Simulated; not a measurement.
## HfO2 (Fm-3m): ε∞ across the axis, mean against strain, fitted and tested on a withheld row

System: HfO2 (Fm-3m), 2 O and 1 Hf in the cell. From the study “HfO2 (Fm-3m) under uniaxial strain along [001]”.

Method: DFT LDA, scalar-relativistic, plane waves, PAW; PAW set soft_1. Settings shared by all rows: cutoff 420 eV. Spin-orbit coupling is left out, which can matter for the heavy elements here. The PAW files were made for PBE; the program adapts parts of them to the functional of the run, but their partial waves stay those of PBE, an approximation that was not tested in this session. Only the zone centre was solved, so an instability at another wavevector cannot show here.

Stress is positive in compression; energies are extrapolated to zero smearing, and E0 is that at rest; the edges not held and the atoms are relaxed in each cell.

Computed values, one withheld:

```tsv
strain (%)	ε∞ across the axis, mean
-4	5.5238
-3	5.4864
-2	5.4525
-1	5.4222
0	?
1	5.3711
2	5.3502
3	5.3326
4	5.3181
```

Fit the rows given and predict the ε∞ across the axis, mean at strain = 0 %.

**Law.** No simple law fixes how ε∞ follows the strain; it is smooth while the state stays the same, so a cubic is fitted. In symbols, ε∞ = c0 + c1 x + c2 x² + c3 x³, x in %.

**Fit.** Least squares on 8 rows gives c0 = 5.39494, c1 = -0.025532, c2 = 0.0016231 and c3 = -1.1279e-5.

```tsv
strain (%)	computed	fit	computed − fit
-4	5.5238	5.52376	0.00004
-3	5.4864	5.48645	-0.00005
-2	5.4525	5.45259	-0.00009
-1	5.4222	5.42211	0.00009
1	5.3711	5.37102	0.00008
2	5.3502	5.35028	-0.00008
3	5.3326	5.33265	-0.00005
4	5.3181	5.31806	0.00004
```

At zero strain ε∞ changes by -0.473 % for each percent of strain.

**Prediction.** At strain = 0 % the law predicts 5.39494. The computed value is 5.3952, 0.00026 above the prediction (under 0.1 % of it). The row lies between fitted rows, so this is an interpolation. The miss is 3.8 times the rms residual of the fit, 0.00007.

Measured cost of this study's runs, whether or not they are used above (LDA, HfO2, 3 atoms, cutoff 420 eV), all on 8 threads of Arm Neoverse N1, shared host:

| run | k-mesh | runs | wall time |
| --- | --- | --- | --- |
| cell relaxation | 6×6×6 | 1 | 2.2 s |
| cell relaxation | 8×8×8 | 10 | 1.7 to 4.8 s each |
| DFPT phonons | 8×8×8 | 9 | 11 to 49 s each |

[Logs are printed without paths, hosts, clocks, repeated set-up lines and the standing remarks that a program may print on its own settings, such as how far it seeks lower states.]

[Hosts, paths, dates, database ids (printed as entryN), source tags and the programs' standing remarks are cut or masked in the printed files.]
